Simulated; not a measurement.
# MnSi: convergence and level of theory in optics

How far do the settings move the optical read-outs of MnSi? The cell comes from an older database entry, whose edges can differ from later determinations, mostly by under a per cent.

Program: an electronic-structure code. Level of theory: DFT, PBE, plane-wave PAW, default files, scalar-relativistic, independent-particle optical response without local fields. Results are calculated unless marked as measured.

The database entry behind the starting cell differs from later determinations by our own check (0.1 to 0.3 % short, probably kX units), so it need not match the best structure at ambient conditions.

### Step 1. The structure

The structure is cubic, space group P2_13 (No. 198). Conventional cell: a = 4.548 Å, b = 4.548 Å, c = 4.548 Å, α = 90.00°, β = 90.00°, γ = 90.00°. Nearest to Mn lie 7 Si at 2.30 to 2.53 Å. Nearest to Si lie 7 Mn at 2.30 to 2.53 Å. Farther neighbours are not listed.

### Step 2. Spectrum

With the density converged, the vertical transitions are summed over the zone.

input.yaml

```yaml
crystal:
  lattice:
    - [4.548, 0.0, 0.0]
    - [0.0, 4.548, 0.0]
    - [0.0, 0.0, 4.548]
  atoms:
    - { symbol: Mn, position: [0.862, 0.638, 0.362], spin: 4.0 }
    - { symbol: Mn, position: [0.638, 0.362, 0.862], spin: 4.0 }
    - { symbol: Mn, position: [0.362, 0.862, 0.638], spin: 4.0 }
    - { symbol: Mn, position: [0.138, 0.138, 0.138], spin: 4.0 }
    - { symbol: Si, position: [0.154, 0.346, 0.654] }
    - { symbol: Si, position: [0.346, 0.654, 0.154] }
    - { symbol: Si, position: [0.654, 0.154, 0.346] }
    - { symbol: Si, position: [0.846, 0.846, 0.846] }
magnetization:
  spin_polarized: true
kpoints:
  mp_grid: { grid: [5, 5, 5] }
scf:
  occupations: { method: fermi_dirac, width: 0.05 }
hamiltonian:
  xc: pbe
  pseudopotentials: { kind: paw }
output:
  optics:
    e_range: [0, 14]
    de: 0.05
    sigma: 0.1
    drude_damping: 0.03
    nscf_kmesh: { grid: [6, 6, 6] }
    bands: { spectra_wanted_up_to: 14 }
```

The run is started by

```console
$ dft run input.yaml --threads 4 --pin off --max-ram 8192MiB --backend cpu --events-out ev --progress --plain --runs-dir out
```

Numbers of over 12 decimals in the logs are rounded to 6 here.

The program printed:

```text
[...]
Crystal: 8 atoms, lattice volume = 94.072 Å³
Basis set: ecut = 420 eV, 1839 PW (Γ)
Bands: 56, of which v1, the nominal top of the filled ones, is band 38 counted from 1 (37 counted from 0)
[...]
Space group: P213 (ITA 198), of the structure as read, at distance tolerance 4.5e-5 Å
[...]
k-points: 11 of 125 (time reversal used)
[...]
SCF 1 converged in 15 iterations: F = -18142.284238 eV  dr2 = 2.07e-12
[...]
SCF converged after 15 iterations
Magnetization: 3.9141 μB (39.9571 up, 36.0429 down)
[...]
Free energy (F): -18142.284238 eV
[...]
Fermi energy:    15.711708 eV
[...]
(head of the table of spectra)
# intraband_term = drude
# n_periodic_directions = 3
# eps1_interband_at_0(xx yy zz xy xz yz) = 190.537968 190.537968 190.537968 -0.000000 0.000000 0.000000
# eps1_interband_at_0_completed(xx yy zz) = 190.644535 190.644535 190.644535
# k_sum = mesh_cells
# eps2_relative_error = 0.0018
# drude_weight_relative_error = 0.0125
# eps1_interband_at_0_relative_error = 0.0104
# f_sum_interband_n_eff(xx yy zz) = 39.335553 39.335553 39.335553
# f_sum_interband_n_eff_momentum_only(xx yy zz) = 29.790199 29.790199 29.790199
# fermi_ev = 15.730582
# fermi_mp_grid = 6 6 6
# fermi_mp_shift = 0 0 0
# occupation_method = fermi_dirac
# smearing_width_ev = 5e-2
# drude_damping_ev = 3e-2
# drude_plasma_energy_squared_ev2(xx yy zz xy xz yz) = 5.222059 5.222059 5.222059 -0.000000 0.000000 0.000000
# drude_plasma_energy_ev(xx yy zz) = 2.285182 2.285182 2.285182
# f_sum_intraband_n_eff(xx yy zz) = 0.356278 0.356278 0.356278
# f_sum_n_eff(xx yy zz) = 39.691830 39.691830 39.691830 of n_electrons = 76.000000
```

Elapsed: 5.3 min, on 4 threads of Intel Xeon at 2.50GHz (Skylake/Cascade Lake), shared host; peak memory 2 GiB.

Numbers from this step:

- magnetization: 3.914 μB
- absolute magnetization: 4.575 μB
- site moments: 0.9969, 0.9969, 0.9969, 0.9969, -0.04248, -0.04248, -0.04248, -0.04248 μB
- main peak of the optical conductivity above 1 eV, first axis: 6.355 eV
- Drude plasma energy, first axis: 2.285 eV
- bands summed: 84
- spectra valid up to: 22.11 eV
- program's estimate of the k-sum error in Im epsilon: 0.18 %
- electrons in the f-sum: 39.69

Table of Im ε, any direction by photon energy; read off at these points:

```
photon energy (eV)  Im ε, any direction
             0.500                 31.6
             0.750                 19.5
             1.000                 18.6
             1.250                 23.4
             1.300                 23.6
             1.500                 19.5
             1.750                 20.2
             1.950                 23.1
             2.000                 22.5
             2.250                 21.9
             2.500                 17.3
             2.750                 14.4
             3.000                 12.7
             3.250                 9.89
             3.500                 10.4
             3.750                 12.7
             4.000                 11.3
             4.250                 11.3
             4.500                 12.2
             4.750                 13.4
             5.000                 15.6
             5.250                 14.0
             5.500                 14.6
             5.750                 14.7
             6.000                 16.5
             6.250                 18.5
             6.350                 19.8
             6.500                 17.2
             6.750                 14.3
             7.000                 13.4
             7.250                 12.3
             7.500                 10.3
             7.750                 8.94
             8.000                 7.56
             8.250                 6.79
             8.500                 6.38
             8.750                 5.61
             9.000                 5.01
             9.250                 4.69
             9.500                 4.13
             9.750                 3.80
            10.000                 3.47
            10.250                 3.32
            10.500                 2.99
            10.750                 2.69
            11.000                 2.64
            11.250                 2.44
            11.500                 2.38
            11.750                 2.27
            12.000                 2.14
            12.250                 2.03
            12.500                 1.79
            12.750                 1.63
            13.000                 1.49
            13.250                 1.34
            13.500                 1.20
            13.750                 1.10
            14.000                 1.07
```

The most distinct maxima of the Im ε, any direction lie at 1.30, 1.95 and 6.35 eV, the highest at 1.3 eV. 

### Step 3. Functional LDA

The cell stays as it is, so only the potential changes with the functional.

This step: DFT, LDA, plane-wave PAW, default files, scalar-relativistic, independent-particle optical response without local fields.

input.yaml, as its differences from that of step 2:

```diff
@@ -21,3 +21,3 @@
 hamiltonian:
-  xc: pbe
+  xc: lda
   pseudopotentials: { kind: paw }
```

The program printed:

```text
[...]
Crystal: 8 atoms, lattice volume = 94.072 Å³
Basis set: ecut = 420 eV, 1839 PW (Γ)
Bands: 56, of which v1, the nominal top of the filled ones, is band 38 counted from 1 (37 counted from 0)
[...]
k-points: 11 of 125 (time reversal used)
[...]
SCF 1 converged in 15 iterations: F = -17803.855266 eV  dr2 = 7.30e-14
[...]
SCF converged after 15 iterations
Magnetization: 3.5783 μB (39.7892 up, 36.2108 down)
[...]
Free energy (F): -17803.855266 eV
[...]
Fermi energy:    15.371896 eV
[...]
(head of the table of spectra)
# intraband_term = drude
# n_periodic_directions = 3
[...]
# eps1_interband_at_0_completed(xx yy zz) = 200.551749 200.551749 200.551749
# k_sum = mesh_cells
# eps2_relative_error = 0.0018
# drude_weight_relative_error = 0.0096
# eps1_interband_at_0_relative_error = 0.0081
# f_sum_interband_n_eff(xx yy zz) = 39.122652 39.122652 39.122652
# f_sum_interband_n_eff_momentum_only(xx yy zz) = 29.838410 29.838410 29.838410
# fermi_ev = 15.373208
# fermi_mp_grid = 6 6 6
# fermi_mp_shift = 0 0 0
# occupation_method = fermi_dirac
# smearing_width_ev = 5e-2
# drude_damping_ev = 3e-2
[...]
# drude_plasma_energy_ev(xx yy zz) = 2.354519 2.354519 2.354519
# f_sum_intraband_n_eff(xx yy zz) = 0.378226 0.378226 0.378226
# f_sum_n_eff(xx yy zz) = 39.500877 39.500877 39.500877 of n_electrons = 76.000000
```

Run time: 4.8 min. Hardware: 4 threads; peak memory 2.1 GiB; 15 min of CPU time.

Read-outs, printed or worked out from the files:

| Property | Result |
| --- | --- |
| magnetization | 3.578 μB |
| absolute magnetization | 4.047 μB |
| site moments | 0.8926, 0.8926, 0.8926, 0.8926, -0.03114, -0.03114, -0.03114, -0.03114 μB |
| main peak of the optical conductivity above 1 eV, first axis | 6.320 eV |
| Drude plasma energy, first axis | 2.355 eV |
| spectra valid up to | 22.20 eV |
| electrons in the f-sum | 39.50 |

The runs together. Im ε against photon energy; read off at these points:

```
photon energy (eV)  base run  functional LDA
             0.500      31.6            40.7
             0.750      19.5            23.6
             1.000      18.6            23.3
             1.250      23.4            22.6
             1.300      23.6            21.3
             1.500      19.5            20.0
             1.750      20.2            21.7
             1.950      23.1            21.6
             2.000      22.5            21.5
             2.250      21.9            20.2
             2.500      17.3            15.9
             2.750      14.4            14.1
             3.000      12.7            11.9
             3.250      9.89            9.27
             3.500      10.4            10.6
             3.750      12.7            12.8
             4.000      11.3            11.0
             4.250      11.3            11.3
             4.500      12.2            12.6
             4.750      13.4            14.1
             5.000      15.6            15.7
             5.250      14.0            14.2
             5.500      14.6            14.8
             5.750      14.7            15.1
             6.000      16.5            16.6
             6.250      18.5            19.4
             6.300      19.4            20.1
             6.350      19.8            19.9
             6.500      17.2            16.6
             6.750      14.3            13.8
             7.000      13.4            13.6
             7.250      12.3            11.8
             7.500      10.3            10.0
             7.750      8.94            8.64
             8.000      7.56            7.34
             8.250      6.79            6.68
             8.500      6.38            6.29
             8.750      5.61            5.48
             9.000      5.01            4.96
             9.250      4.69            4.57
             9.500      4.13            4.04
             9.750      3.80            3.66
            10.000      3.47             3.5
            10.250      3.32            3.26
            10.500      2.99            2.96
            10.750      2.69            2.67
            11.000      2.64            2.58
            11.250      2.44            2.46
            11.500      2.38            2.38
            11.750      2.27            2.26
            12.000      2.14            2.17
            12.250      2.03            2.02
            12.500      1.79            1.77
            12.750      1.63            1.65
            13.000      1.49            1.45
            13.250      1.34            1.33
            13.500      1.20            1.15
            13.750      1.10            1.09
            14.000      1.07            1.05
```

The conductivity's main peak above 1 eV goes from 6.35 to 6.32 eV and the Drude plasma energy along the first axis goes from 2.29 to 2.35 eV, at about the same cost.

### Step 4. Functional r2SCAN

r2SCAN is a meta-GGA; through the kinetic-energy density it tends to open gaps somewhat over a GGA.

This step: DFT, r2SCAN, plane-wave PAW, default files, scalar-relativistic, independent-particle optical response without local fields.

input.yaml, as its differences from that of step 3:

```diff
@@ -21,3 +21,3 @@
 hamiltonian:
-  xc: lda
+  xc: r2scan
   pseudopotentials: { kind: paw }
```

The program printed:

```text
[...]
Crystal: 8 atoms, lattice volume = 94.072 Å³
Basis set: ecut = 500 eV, 2373 PW (Γ), exchange–correlation on 144×144×144 points (64 copies of the dense FFT grid, shifted against one another)
Bands: 56, of which v1, the nominal top of the filled ones, is band 38 counted from 1 (37 counted from 0)
[...]
k-points: 11 of 125 (time reversal used)
[...]
SCF 1 converged in 24 iterations: F = -18174.929584 eV  dr2 = 1.27e-13
[...]
SCF converged after 24 iterations
Magnetization: 8.1126 μB (42.0563 up, 33.9437 down)
[...]
Free energy (F): -18174.929584 eV
[...]
Fermi energy:    15.904645 eV
[...]
(head of the table of spectra)
# intraband_term = drude
# n_periodic_directions = 3
[...]
# eps1_interband_at_0_completed(xx yy zz) = 71.496184 71.496184 71.496184
# k_sum = mesh_cells
# eps2_relative_error = 0.0030
# drude_weight_relative_error = 0.0034
# eps1_interband_at_0_relative_error = 0.0123
# f_sum_interband_n_eff(xx yy zz) = 41.062418 41.062418 41.062418
# f_sum_interband_n_eff_momentum_only(xx yy zz) = 27.975214 27.975214 27.975214
# fermi_ev = 15.887266
# fermi_mp_grid = 6 6 6
# fermi_mp_shift = 0 0 0
# occupation_method = fermi_dirac
# smearing_width_ev = 5e-2
# drude_damping_ev = 3e-2
[...]
# drude_plasma_energy_ev(xx yy zz) = 2.847522 2.847522 2.847522
# f_sum_intraband_n_eff(xx yy zz) = 0.553198 0.553198 0.553198
# f_sum_n_eff(xx yy zz) = 41.615616 41.615616 41.615616 of n_electrons = 76.000000
```

Run time: 6.2 min. Hardware: 4 threads; peak memory 2.5 GiB; 20 min of CPU time.

Read-outs, printed or worked out from the files:

| Quantity | Value |
| --- | --- |
| magnetization | 8.113 μB |
| absolute magnetization | 10.17 μB |
| site moments | 2.182, 2.182, 2.182, 2.182, -0.1252, -0.1252, -0.1252, -0.1252 μB |
| main peak of the optical conductivity above 1 eV, first axis | 6.610 eV |
| Drude plasma energy, first axis | 2.848 eV |
| bands summed | 85 |
| spectra valid up to | 23.88 eV |
| program's estimate of the k-sum error in Im epsilon | 0.3 % |
| electrons in the f-sum | 41.62 |

The Im ε has structure finer than the step of the table below, so its rows give means over 0.5 eV, whole bins alone (the curve runs from 0.3 to 14 eV). Peaks (eV: height): base run 1.30: 23.6, 1.95: 23.1, 6.35: 19.8; functional r2SCAN 0.75: 45.5, 6.60: 16.0.

The runs together. The Im ε by photon energy; means over each step:

```
photon energy (eV)  base run  functional r2SCAN
               1.0      19.7               32.8
               1.5      20.9               18.7
               2.0      22.1               17.6
               2.5      17.2               18.1
               3.0      12.5               12.6
               3.5      10.8               10.9
               4.0      11.7               9.95
               4.5      12.2               10.1
               5.0      14.6               10.1
               5.5      14.5               12.1
               6.0      16.3               12.6
               6.5      17.3               15.2
               7.0      13.3               14.4
               7.5      10.4               12.4
               8.0      7.68               10.1
               8.5      6.29               7.79
               9.0      5.07               5.93
               9.5      4.18               4.85
              10.0      3.51               4.21
              10.5      3.01               3.31
              11.0      2.59               2.82
              11.5      2.37               2.54
              12.0      2.15               2.24
              12.5      1.80               1.93
              13.0      1.49               1.76
              13.5      1.20               1.58
```

The conductivity's main peak above 1 eV goes from 6.35 to 6.61 eV and the Drude plasma energy along the first axis goes from 2.29 to 2.85 eV, at about the same cost.

### Step 5. Runs side by side

Times are for 4 threads of Intel Xeon at 2.50GHz (Skylake/Cascade Lake), shared host. Results by setting:

```
no.                run  Drude plasma energy, first axis (eV)  main peak of the optical conductivity above 1 eV, first axis (eV)     time  memory (GiB)
  1           spectrum                                 2.285                                                              6.355  5.3 min           2.0
  2     functional LDA                                 2.355                                                              6.320  4.8 min           2.1
  3  functional r2SCAN                                 2.848                                                              6.610  6.2 min           2.5
```

### Step 6. Summary of results

| Quantity | Value |
| --- | --- |
| main peak of the optical conductivity above 1 eV, first axis | 6.35 eV |
| Drude plasma energy, first axis | 2.29 eV |

In words: The Drude plasma energy along the first axis moves most in “functional r2SCAN” (+25 %) and “functional LDA” (+3 %). Along x the bare Drude plasma energy is 2.3 eV; Re ε first rises through zero at 0.59 eV, far lower, because interband transitions screen the carriers. Im ε is 24 there, so the loss peak at that energy is weak. Across the runs of step 5 the Drude plasma energy, first axis runs from 2.29 eV (spectrum) to 2.85 eV (functional r2SCAN). In the base run ε includes the program's bounded estimate of what the bands above those summed add. The carriers' damping of 0.03 eV is typed, not computed; at 0.8 eV the carriers give 2 % of Im ε along the first axis; the rest comes from the sum over bands, which at low energy also holds close bands and the noise of the mesh. The magnetic state comes from one start and need not be the lowest. The Fermi-Dirac width of 0.05 eV acts as an electron temperature of 580 K in the carriers' term.

[Logs are printed without paths, hosts, clocks, repeated set-up lines and the standing remarks that a program may print on its own settings, such as how far it seeks lower states.]

[Hosts, paths, dates, database ids (printed as entryN), source tags and the programs' standing remarks are cut or masked in the printed files.]
